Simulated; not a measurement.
# The (100) face of CsCl-type SnSb (slab Sn3Sb2): surface electronic structure

How far below the vacuum do the levels of the (100) face of CsCl-type SnSb (slab Sn3Sb2) lie, and where along the normal do they sit? Spin–orbit coupling is left out of the bands unless a step names it.

Method: DFT, LDA, plane-wave PAW, default files, scalar-relativistic.

## (1) The structure

The structure is cubic, space group Pm-3m (No. 221). Conventional cell: a = 3.502 Å, b = 3.502 Å, c = 3.502 Å, α = 90.00°, β = 90.00°, γ = 90.00°. Sb has 8 Sn at 3.03 Å nearest. Nearest to Sn lie 8 Sb at 3.03 Å. Farther neighbours are not listed.

## (2) The crystal that the slab is cut from

The crystal itself, as given and without relaxation, is the reference for what the surface changes.

Input file input.yaml:

```yaml
crystal:
  lattice:
    - [3.502, 0.0, 0.0]
    - [0.0, 3.502, 0.0]
    - [0.0, 0.0, 3.502]
  atoms:
    - { symbol: Sb, position: [0.0, 0.0, 0.0] }
    - { symbol: Sn, position: [0.5, 0.5, 0.5] }
kpoints:
  mp_grid: { grid: [12, 12, 12] }
scf:
  occupations: { method: fermi_dirac, width: 0.05 }
  n_extra_bands: 12
hamiltonian:
  xc: lda
  pseudopotentials: { kind: paw }
output:
  forces: true
  stress: true
  efg: { contact_densities: true }
  dos:
    projected: true
    de: 0.05
    e_range: [-30, 12]
    nscf_kmesh: { grid: [16, 16, 16] }
```

Launch:

```sh
dft run input.yaml --threads 4 --pin off --max-ram 8192MiB --backend cpu --events-out ev --progress --plain --runs-dir out
```

Numbers of over 12 decimals in the logs are rounded to 6 here.

Output:

```text
scf.n_extra_bands = 12 over 15 filled bands (N_el = 29.0): the run solves 27 bands
Sn, Sb: output.efg is read without spin–orbit coupling, which moves field gradients at and beside such atoms by some per cent and up to a factor of two; PAW files take it under magnetization.noncollinear and magnetization.spin_orbit
Engine: dft, aarch64-unknown-linux-gnu
Pseudopotentials: kind: paw
Pseudopotential: Sb, paw, valence charge 15, recommended cutoff 420 eV (normal), Sb.paw
Pseudopotential: Sn, paw, valence charge 14, recommended cutoff 420 eV (normal), Sn.paw
Functional definition: SPW92
  exchange = slater_x
  correlation = pw_c
Crystal: 2 atoms, lattice volume = 42.949 Å³
Basis set: ecut = 420 eV, 847 PW (Γ)
Bands: 27, of which v1, the nominal top of the filled ones, is band 15 counted from 1 (14 counted from 0)
Symmetry: 48 space group operations
Space group: Pm-3m (ITA 221), of the structure as read, at distance tolerance 3.5e-5 Å
k-points: 84 of 1728
Non-local potential: Sb, projectors of the file, l = 0: 2, l = 1: 2, l = 2: 2, l = 3: 2
Non-local potential: Sn, projectors of the file, l = 0: 2, l = 1: 2, l = 2: 2, l = 3: 2
PAW form: soft (Blöchl's): semilocal exchange-correlation on the pseudo side does not see the compensation charge
PAW frozen core: Sb, regenerated for the run's functional, and the local potential with it (the file was generated under x = pbe(κ = 0.804, μ = 0.219515), c = pbe(β = 0.066725))
PAW frozen core: Sn, regenerated for the run's functional, and the local potential with it (the file was generated under x = pbe(κ = 0.804, μ = 0.219515), c = pbe(β = 0.066725))
PAW one-centre angular grid: Sb, 590 points (default); XC on 64 Gauss nodes
PAW one-centre angular grid: Sn, 590 points (default); XC on 64 Gauss nodes
Initial density: superposition of atomic densities (neutral atoms: chi_scale 0, normalization atom), corrected by the library's trained network
Initial wavefunctions: pseudopotential atomic-orbital guess
Functional: x = slater, c = lda
SCF iter   1: F=—  HF=-12214.807474 eV  |F-HF|=—  |Δ(HF+E_count)|=         —  Δρ=7.63e-3  dr2=1.07e-2  ethr=1.77e-3  ⟨swp⟩=6.4  Hψ=11630  notcnv=0  defer=140
preconditioner: auto → Kerker (q_TF=auto, 2.555 Å⁻¹)  [metal: Δε(μ)=0.012 eV  Ē_g=29.802 eV  σ=0.050 eV  W_gap=0.06  n_scr=18 (ndim 8)  ℏωp=30.5 eV  f_vac=0.000  D(μ)=1.35/eV (n_scr^D=6)]
SCF iter   2: F=—  HF=-12214.802784 eV  |F-HF|=—  |Δ(HF+E_count)|=   4.69e-3  Δρ=4.27e-3  dr2=3.43e-3  ethr=3.69e-5  ⟨swp⟩=1.8  Hψ=3225  notcnv=0  defer=245
SCF iter   3: F=—  HF=-12214.801661 eV  |F-HF|=—  |Δ(HF+E_count)|=   1.12e-3  Δρ=5.72e-4  dr2=1.72e-4  ethr=1.18e-5  ⟨swp⟩=2.3  Hψ=2635  notcnv=0  defer=245
SCF iter   4: F=—  HF=-12214.801599 eV  |F-HF|=—  |Δ(HF+E_count)|=   6.19e-5  Δρ=2.79e-4  dr2=2.08e-5  ethr=5.93e-7  ⟨swp⟩=2.0  Hψ=3034  notcnv=0  defer=245
SCF iter   5: F=—  HF=-12214.801588 eV  |F-HF|=—  |Δ(HF+E_count)|=   1.08e-5  Δρ=5.66e-5  dr2=1.59e-6  ethr=7.17e-8  ⟨swp⟩=2.0  Hψ=2904  notcnv=0  defer=245
SCF iter   6: F=—  HF=-12214.801587 eV  |F-HF|=—  |Δ(HF+E_count)|=   5.60e-7  Δρ=1.71e-5  dr2=1.07e-7  ethr=5.49e-9  ⟨swp⟩=2.1  Hψ=2675  notcnv=0  defer=245
SCF iter   7: F=-12214.801587 eV  HF=-12214.801587 eV  |F-HF|=7.68e-9  |Δ(HF+E_count)|=   5.19e-8  Δρ=5.09e-6  dr2=6.27e-9  ethr=3.45e-10  ⟨swp⟩=10.7  Hψ=11911  notcnv=0
SCF 1 converged in 7 iterations: F = -12214.801587 eV  dr2 = 6.27e-9
  greatest PAW one-centre occupation: 0.998 electrons in one spin orbital (limit 2), on the Sb atom at site 0 (counted from 0), in its partial waves of l = 2
NSCF: frozen V_eff on 165 k-points
SCF converged after 7 iterations
Free energy (F): -12214.801587 eV
Harris-Foulkes:  -12214.801587 eV  (|F-HF|=7.68e-9)
Internal energy: -12214.790891 eV  (E = F + TS)
E sigma→0 (E₀):  -12214.796239 eV
Entropy (-TS):   -0.010697 eV (-5.348 meV/atom)
Fermi energy:    14.821615 eV
--- Per-component energies (eV) ---
  E_band       = -126.649316
  E_kinetic    = 403.803315
  E_local      = -1917.309299  (includes V_loc(G=0)·N_el)
  E_nonlocal   = 338.838013
  E_hartree    = 1049.191856
  E_xc         = -521.590901
  E_vxc        = -201.868893  (∫ρ·V_xc dr)
  E_paw        = -8420.449727  (= ΣΔE_a)
  E_vpaw       = -848.501130  (= ΣTr[D̂ρ^β])
  E_aug_tail   = -0.000003  (compensation charges beyond the density's cutoff)
  E_ewald      = -3148.257867
  E_core_change = 0.983722  (= ΣΔE_core)
  E_smearing   = -0.010697  (= −TS)
  E_closure    = -0.000000  (closes the sum)
  Σ components = -12214.801587   (vs F -12214.801587, Δ=0.00e0)
--- Forces (eV/Å), atoms counted from 1 ---
  atom   1  Sb    -0.00000000     0.00000000     0.00000000
  atom   2  Sn     0.00000000    -0.00000000    -0.00000000
  max |Σ_I F_I| component: 1.00e-28 eV/Å
--- Stress (GPa, compression-positive) ---
       16.956045       0.000000       0.000000
       -0.000000      16.956045       0.000000
        0.000000       0.000000      16.956045
  P = ⅓ Tr σ = 16.9560 GPa (169.560 kbar)
--- PAW observables at the nuclei: V_zz in 10²¹ V/m², potentials from the cell's mean, atoms counted from 1 ---
  atom   1  Sb V_zz =    -0.000000   η = 0.0000   by run symmetry: forbidden
            electrostatic potential = -8415.878452 V   contact ρ = 1344785.792623 e/Å³
  atom   2  Sn V_zz =    +0.000000   η = 0.0000   by run symmetry: forbidden
            electrostatic potential = -8179.365998 V   contact ρ = 1231505.616986 e/Å³
--- Band table (eV; the first three rows and the last of 84) ---
  k-point 0: bands = [... 11 lower, 12.0675, 13.1115, 13.1115, 13.1115, 18.1296, 18.1296, 23.7202, 23.7202, ... 8 higher]
  k-point 1: bands = [... 11 lower, 11.1389, 13.2146, 13.2146, 13.6230, 18.1949, 18.7649, 23.1859, 23.2638, ... 8 higher]
  k-point 2: bands = [... 11 lower, 9.6556, 13.5213, 13.5213, 14.1652, 18.3911, 20.3421, 22.0011, 22.1245, ... 8 higher]
  k-point 83: bands = [... 11 lower, 9.8431, 11.5991, 11.5991, 11.5991, 12.4480, 12.4480, 12.4480, 33.7130, ... 8 higher]
```

Wall time 6.3 s (4 threads of Arm Neoverse N1, shared host); peak memory 0.48 GiB; 22 s of CPU time.

The column dr2 measures how far the density is from self-consistency, as an energy; F and HF (Harris–Foulkes) agree once it is small.

This step gave:

```yaml
free_energy: -12214.8016 eV
energy_at_zero_smearing: -12214.7962 eV
smearing_term_ts: 0.01070 eV
fermi_energy: 14.82 eV
symmetry_operations: 48
pressure: 16.96 GPa
zero_of_energy: Fermi level
share_of_occupied_states_in_no_projected_shell: 0.0038 of the occupied states in the window
dos_at_the_fermi_level: 0.9632 states/eV/cell
```

Maxima picked by a test of local sharpness, so broad peaks and shoulders can be missing; peaks within 0.45 eV of a curve's cut are left out. Valence peaks, by row:

```tsv
photon energy (eV)	binding energy (eV)	height (% of the maximum within 13 eV)	main shell	its share (%)
21.2	7.6	34.2	Sb 5p	74.82
21.2	4.3	89.85	Sb 5p	66.69
21.2	1.3	100	Sb 5p	68.5
40.8	21.55	23288	Sn 4d	99.98
40.8	11.2	41.25	Sn 5p	34.59
40.8	9.2	45.84	Sb 5p	34.46
40.8	7.55	59.73	Sb 5p	37.07
40.8	4.3	92.9	Sb 5p	56.15
40.8	1.3	100	Sb 5p	59.63
60	29.1	169498	Sb 4d	99.98
60	21.55	137219	Sn 4d	99.96
60	11.05	67.46	Sb 5s	40.26
60	9.3	82.41	Sb 5s	33.92
60	7.5	99.89	Sn 5s	35.22
60	4.3	99.7	Sb 5p	31.09
60	2.85	92.22	Sb 5p	32.77
60	1.3	100	Sb 5p	35.44
1487	29.1	16590	Sb 4d	99.96
1487	21.55	14008	Sn 4d	99.92
1487	11.2	66.92	Sb 5s	56.75
1487	9.25	75.6	Sb 5s	51.65
1487	7.5	98.17	Sn 5s	48.28
1487	4.3	96.81	Sb 5p	45.79
1487	2.85	90.39	Sb 5p	47.81
1487	1.35	100	Sb 5p	50.7
5415	29.1	4252	Sb 4d	99.93
5415	21.55	3456	Sn 4d	99.8
5415	11.2	67.52	Sb 5s	64.22
5415	9.25	76.92	Sb 5s	57.96
5415	7.45	100	Sn 5s	53.92
5415	4.25	82.77	Sb 5p	42.11
5415	2.9	78.07	Sb 5p	43.55
5415	1.35	83.77	Sb 5p	47.8
```

The spectra weight each projected shell by its atomic cross section (Dirac–Hartree–Slater) and angular factor, for linear light with the analyser at 54.7° from the polarisation. Broadening, on top of any smearing of the DOS itself: a Gaussian of 0.45 eV and a Lorentzian of 0.05 eV plus 0 times the binding energy (full widths), Fermi edge at 300 K. Curves are cut 10 eV under the photon energy, above any shell that the free atom's threshold puts out of reach, or at the lower edge of the window: 11.2 eV at 21.2 eV, 28.1 eV at 40.8 eV, 30 eV at 60 eV, 30 eV at 1486.7 eV and 30 eV at 5414.7 eV. Dipole terms alone, which is rough above 3 keV; no background, satellites or final-state effects.

How the area divides among the shells (%):

```tsv
shell	21.2 eV	40.8 eV	60 eV	1486.7 eV	5414.7 eV
Sb 5s	0.5	0.7	0.1	1.5	5.9
Sb 5p	67.9	2.8	0.1	1.9	5.0
Sb 4d	0.0	0.0	54.4	50.6	44.5
Sn 5s	0.3	0.6	0.1	1.2	4.8
Sn 5p	31.3	1.5	0.1	1.0	2.7
Sn 4d	0.0	94.3	45.1	43.8	37.0
```

Cross sections used, in Mb an electron:

```tsv
shell	21.2 eV	40.8 eV	60 eV	1486.7 eV	5414.7 eV
Sb 5s	0.016	0.051	0.056	7.3e-4	6.4e-5
Sb 5p	0.97	0.11	0.038	5.0e-4	3.0e-5
Sb 4d	-	-	4.8	0.0043	8.5e-5
Sn 5s	0.0091	0.048	0.050	6.1e-4	5.4e-5
Sn 5p	0.64	0.081	0.028	3.7e-4	2.2e-5
Sn 4d	-	1.2	4.0	0.0037	7.0e-5
```

At this lattice the functional leaves a pressure of 17.0 GPa, which widens the bands against the functional's own equilibrium. At the Fermi level the DOS is 0.96 states/eV a cell, and on the broadened curves Sb 5p holds 47 % of the total there.

## (3) Relaxation

System of this step: Sn3Sb2. The cell holds 5 atoms: 3 Sn and 2 Sb. Its edges and angles: a = 3.502 Å, b = 3.502 Å, c = 23.004 Å, α = 90.0°, β = 90.0°, γ = 90.0°. It derives from SnSb. How the cell was made: not stoichiometric; both faces alike. Regions: L1, 1 atom (1 Sn); L2, 1 atom (1 Sb); L3, 1 atom (1 Sn); rest, 2 atoms (1 Sb and 1 Sn). Vacuum lies along c.

Levels and vacuum steps follow bond lengths, so the atoms are relaxed first. 1 atoms are held to stand for the bulk.

Input file input.yaml:

```yaml
crystal:
  lattice:
    - [3.502, 0.0, 0.0]
    - [0.0, 3.502, 0.0]
    - [0.0, 0.0, 23.004]
  atoms:
    - { symbol: Sn, position: [0.5, 0.5, 0.652234394] }
    - { symbol: Sb, position: [1.0, 1.0, 0.576117197] }
    - { symbol: Sn, position: [0.5, 0.5, 0.5] }
    - { symbol: Sb, position: [1.0, 1.0, 0.423882803] }
    - { symbol: Sn, position: [0.5, 0.5, 0.347765606] }
kpoints:
  mp_grid: { grid: [8, 8, 1] }
scf:
  occupations: { method: fermi_dirac, width: 0.05 }
  n_extra_bands: 8
hamiltonian:
  xc: lda
  pseudopotentials: { kind: paw }
output:
  forces: true
  write_potential: true
  volumetric_format: []
relax:
  f_tol: 0.03
  max_steps: 45
  constraints: [{ sites: [2] }]
```

Output:

```text
[...]
Crystal: 5 atoms, lattice volume = 282.121 Å³
Basis set: ecut = 420 eV, 5497 PW (Γ)
Bands: 44, of which v1, the nominal top of the filled ones, is band 36 counted from 1 (35 counted from 0)
Symmetry: 16 space group operations
[...]
k-points: 15 of 64
[...]
SCF iter   1: F=—  HF=-30308.640521 eV  |F-HF|=—  |Δ(HF+E_count)|=         —  Δρ=4.66e-3  dr2=7.57e-2  ethr=1.77e-3  ⟨swp⟩=10.8  Hψ=3102  notcnv=0  defer=1
[...]
SCF iter   6: F=-30308.620896 eV  HF=-30308.620896 eV  |F-HF|=1.92e-8  |Δ(HF+E_count)|=   8.13e-8  Δρ=8.11e-6  dr2=1.52e-7  ethr=9.45e-9  ⟨swp⟩=10.5  Hψ=5802  notcnv=0
SCF 1 converged in 6 iterations: F = -30308.620896 eV  dr2 = 1.52e-7
[...]
relax step   1: F+E_penalty+E_count = -30308.62089646 eV  Δ(F+E_penalty+E_count) = +0.000e0 eV  max|allowed force component| = 8.005e-1 eV/Å  Δτ_max = 0.0000 Å  (6 SCF iters, dr2 threshold 2.25e-5 eV, accepted)
[...]
iter 1 solved again at ethr=1.72e-4 eV; its pass at ethr=3.10e-3 eV (dr2=1.24e-1 eV) is discarded
[...]
SCF iter   5: F=-30308.921693 eV  HF=-30308.921699 eV  |F-HF|=5.88e-6  |Δ(HF+E_count)|=   2.66e-5  Δρ=3.38e-5  dr2=7.35e-6  ethr=5.56e-8  ⟨swp⟩=13.6  Hψ=6725  notcnv=0
SCF 2 converged in 5 iterations: F = -30308.921693 eV  dr2 = 7.35e-6
relax step   2: F+E_penalty+E_count = -30308.92169344 eV  Δ(F+E_penalty+E_count) = -3.008e-1 eV  max|allowed force component| = 3.312e-1 eV/Å  Δτ_max = 0.1902 Å  (5 SCF iters, dr2 threshold 4.01e-5 eV, accepted)
SCF iter   1: F=—  HF=-30308.979212 eV  |F-HF|=—  |Δ(HF+E_count)|=         —  Δρ=1.97e-3  dr2=2.29e-2  ethr=4.69e-4  ⟨swp⟩=5.9  Hψ=1799  notcnv=0  defer=20
[...]
SCF iter   5: F=-30308.975546 eV  HF=-30308.975547 eV  |F-HF|=1.18e-7  |Δ(HF+E_count)|=   2.72e-6  Δρ=1.27e-5  dr2=4.89e-7  ethr=9.52e-9  ⟨swp⟩=12.7  Hψ=5758  notcnv=0
SCF 3 converged in 5 iterations: F = -30308.975546 eV  dr2 = 4.89e-7
  Residual-converged pass: ⟨swp⟩=1.0  Hψ=720  notcnv=0  max |occ|·‖R‖ = 7.1e-9 eV (tolerance 1.0e-8 eV)  dr2=4.89e-7  dr2_onsite=9.14e-8  max |Δocc| = 7.3e-11
relax step   3: F+E_penalty+E_count = -30308.97554647 eV  Δ(F+E_penalty+E_count) = -5.385e-2 eV  max|allowed force component| = 1.173e-1 eV/Å  Δτ_max = 0.1162 Å  (5 SCF iters, dr2 threshold 6.85e-6 eV, accepted)
[...]
relax step   4: F+E_penalty+E_count = -30308.97971502 eV  Δ(F+E_penalty+E_count) = -4.169e-3 eV  max|allowed force component| = 1.473e-2 eV/Å  Δτ_max = 0.0450 Å  (4 SCF iters, dr2 threshold 1.73e-6 eV, accepted)
[...]
SCF iter   3: F=-30308.979716 eV  HF=-30308.979716 eV  |F-HF|=5.58e-9  |Δ(HF+E_count)|=   1.05e-7  Δρ=2.55e-6  dr2=2.78e-8  ethr=1.39e-10  ⟨swp⟩=8.7  Hψ=4922  notcnv=0
SCF 5 converged in 3 iterations: F = -30308.979716 eV  dr2 = 2.78e-8
relax step   5: F+E_penalty+E_count = -30308.97971570 eV  Δ(F+E_penalty+E_count) = -6.829e-7 eV  max|allowed force component| = 1.493e-2 eV/Å  Δτ_max = 0.0000 Å  (3 SCF iters, accepted)
NSCF: frozen V_eff on 15 k-points
the band table was solved once a step of the walk had ended and its energy, with any forces and stress, was formed, with the checks that follow a solve (3257 applications of the Hamiltonian). They found nothing against the state; the energy, forces and stress were not computed again (output.eigenvalues in the input reference)
WARN: The output density's exchange-correlation potential varies sharply where the density is thin. Do not read a vacuum level from v_tot or v_xc, or from such a field of the output density. On a cell that repeats whose density bears no net charge and no dipole along the vacuum's axis use v_es (v_loc + v_h of the components); under efield.dipole_correction with no amplitude use v_es + v_field, which holds any externa [...]
SCF converged after 3 iterations
Free energy (F): -30308.979716 eV
[...]
Internal energy: -30308.957296 eV  (E = F + TS)
E sigma→0 (E₀):  -30308.968506 eV
Entropy (-TS):   -0.022419 eV (-4.484 meV/atom)
Fermi energy:    3.056737 eV
[...]
--- Forces (eV/Å), atoms counted from 1 ---
  atom   1  Sn     0.00000000     0.00000000    -0.01492553
  atom   2  Sb     0.00000000     0.00000000     0.01134565
  atom   3  Sn     0.00000000     0.00000000     0.00000000
  atom   4  Sb     0.00000000     0.00000000    -0.01134565
  atom   5  Sn     0.00000000     0.00000000     0.01492553
  max |Σ_I F_I| component: 0.00e0 eV/Å
--- Band table (eV; the first three rows and the last of 15) ---
  k-point 0: bands = [... 32 lower, 2.6513, 2.7651, 3.3822, 3.3822, 4.2950, 6.1891, 6.1891, 6.1899, ... 4 higher]
  k-point 1: bands = [... 32 lower, 1.6734, 2.8585, 3.2766, 3.5681, 4.2974, 5.3474, 6.0194, 6.3610, ... 4 higher]
  k-point 2: bands = [... 32 lower, 1.3511, 1.6531, 3.4629, 3.8029, 4.0995, 4.4589, 6.0608, 6.1628, ... 4 higher]
  k-point 14: bands = [... 32 lower, -1.2795, -1.2795, 1.2036, 1.2036, 1.3901, 2.4042, 2.8340, 3.2929, ... 4 higher]
--- Relaxed structure (5 steps of the walk, 5 accepted, 0 SCFs on fresh bases) ---
  F+E_penalty+E_count = -30308.97971570 eV   max|allowed force component| = 1.493e-2 eV/Å
  atoms:
    - { symbol: Sn, position: [0.5, 0.5, 0.667487] }
    - { symbol: Sb, position: [1.0, 1.0, 0.588226] }
    - { symbol: Sn, position: [0.5, 0.5, 0.5] }
    - { symbol: Sb, position: [1.0, 1.0, 0.411774] }
    - { symbol: Sn, position: [0.5, 0.5, 0.332513] }
```

Run time: 17 s. Hardware: 4 threads; peak memory 0.72 GiB.

Step by step:

```tsv
step	energy less that of the first step (eV)	largest force component (eV/Å)
1	0.0000	0.8005
2	-0.3008	0.3312
3	-0.3547	0.1173
4	-0.3588	0.0147
5	-0.3588	0.0149
```

Forces are held to the 16 operations that the run works with; a distortion that breaks them can't arise in this run.

The atoms that moved most (Å):

```tsv
atom	dx	dy	dz	length
Sn1	0.000	0.000	0.351	0.351
Sn5	0.000	0.000	-0.351	0.351
Sb2	0.000	0.000	0.279	0.279
Sb4	0.000	0.000	-0.279	0.279
```

The relaxed structure:

```xyz
5
Lattice="3.5020 0.0000 0.0000 0.0000 3.5020 0.0000 0.0000 0.0000 23.0040" Properties=species:S:1:pos:R:3
Sn    1.7510    1.7510   15.3549
Sb    3.5020    3.5020   13.5316
Sn    1.7510    1.7510   11.5020
Sb    3.5020    3.5020    9.4724
Sn    1.7510    1.7510    7.6491
```

Numbers from this step:

- free energy: -30308.9797 eV
- energy at zero smearing: -30308.9685 eV
- smearing term TS: 0.02242 eV
- Fermi energy: 3.057 eV
- symmetry operations: 16
- work function, upper face: 4.201 eV
- work function, lower face: 4.201 eV

The relaxation ends 72 meV an atom lower, with a largest force component of 0.015 eV/Å on the free atoms.

[end of part 1 of 3]

[Logs are printed without paths, hosts, clocks, repeated set-up lines and the standing remarks that a program may print on its own settings, such as how far it seeks lower states.]

[Hosts, paths, dates, database ids (printed as entryN), source tags and the programs' standing remarks are cut or masked in the printed files.]

[Maps of the electrostatic potential energy from the program leave out the sawtooth potential of an applied field or a dipole correction, so their vacuum need not be flat; work functions include it.]
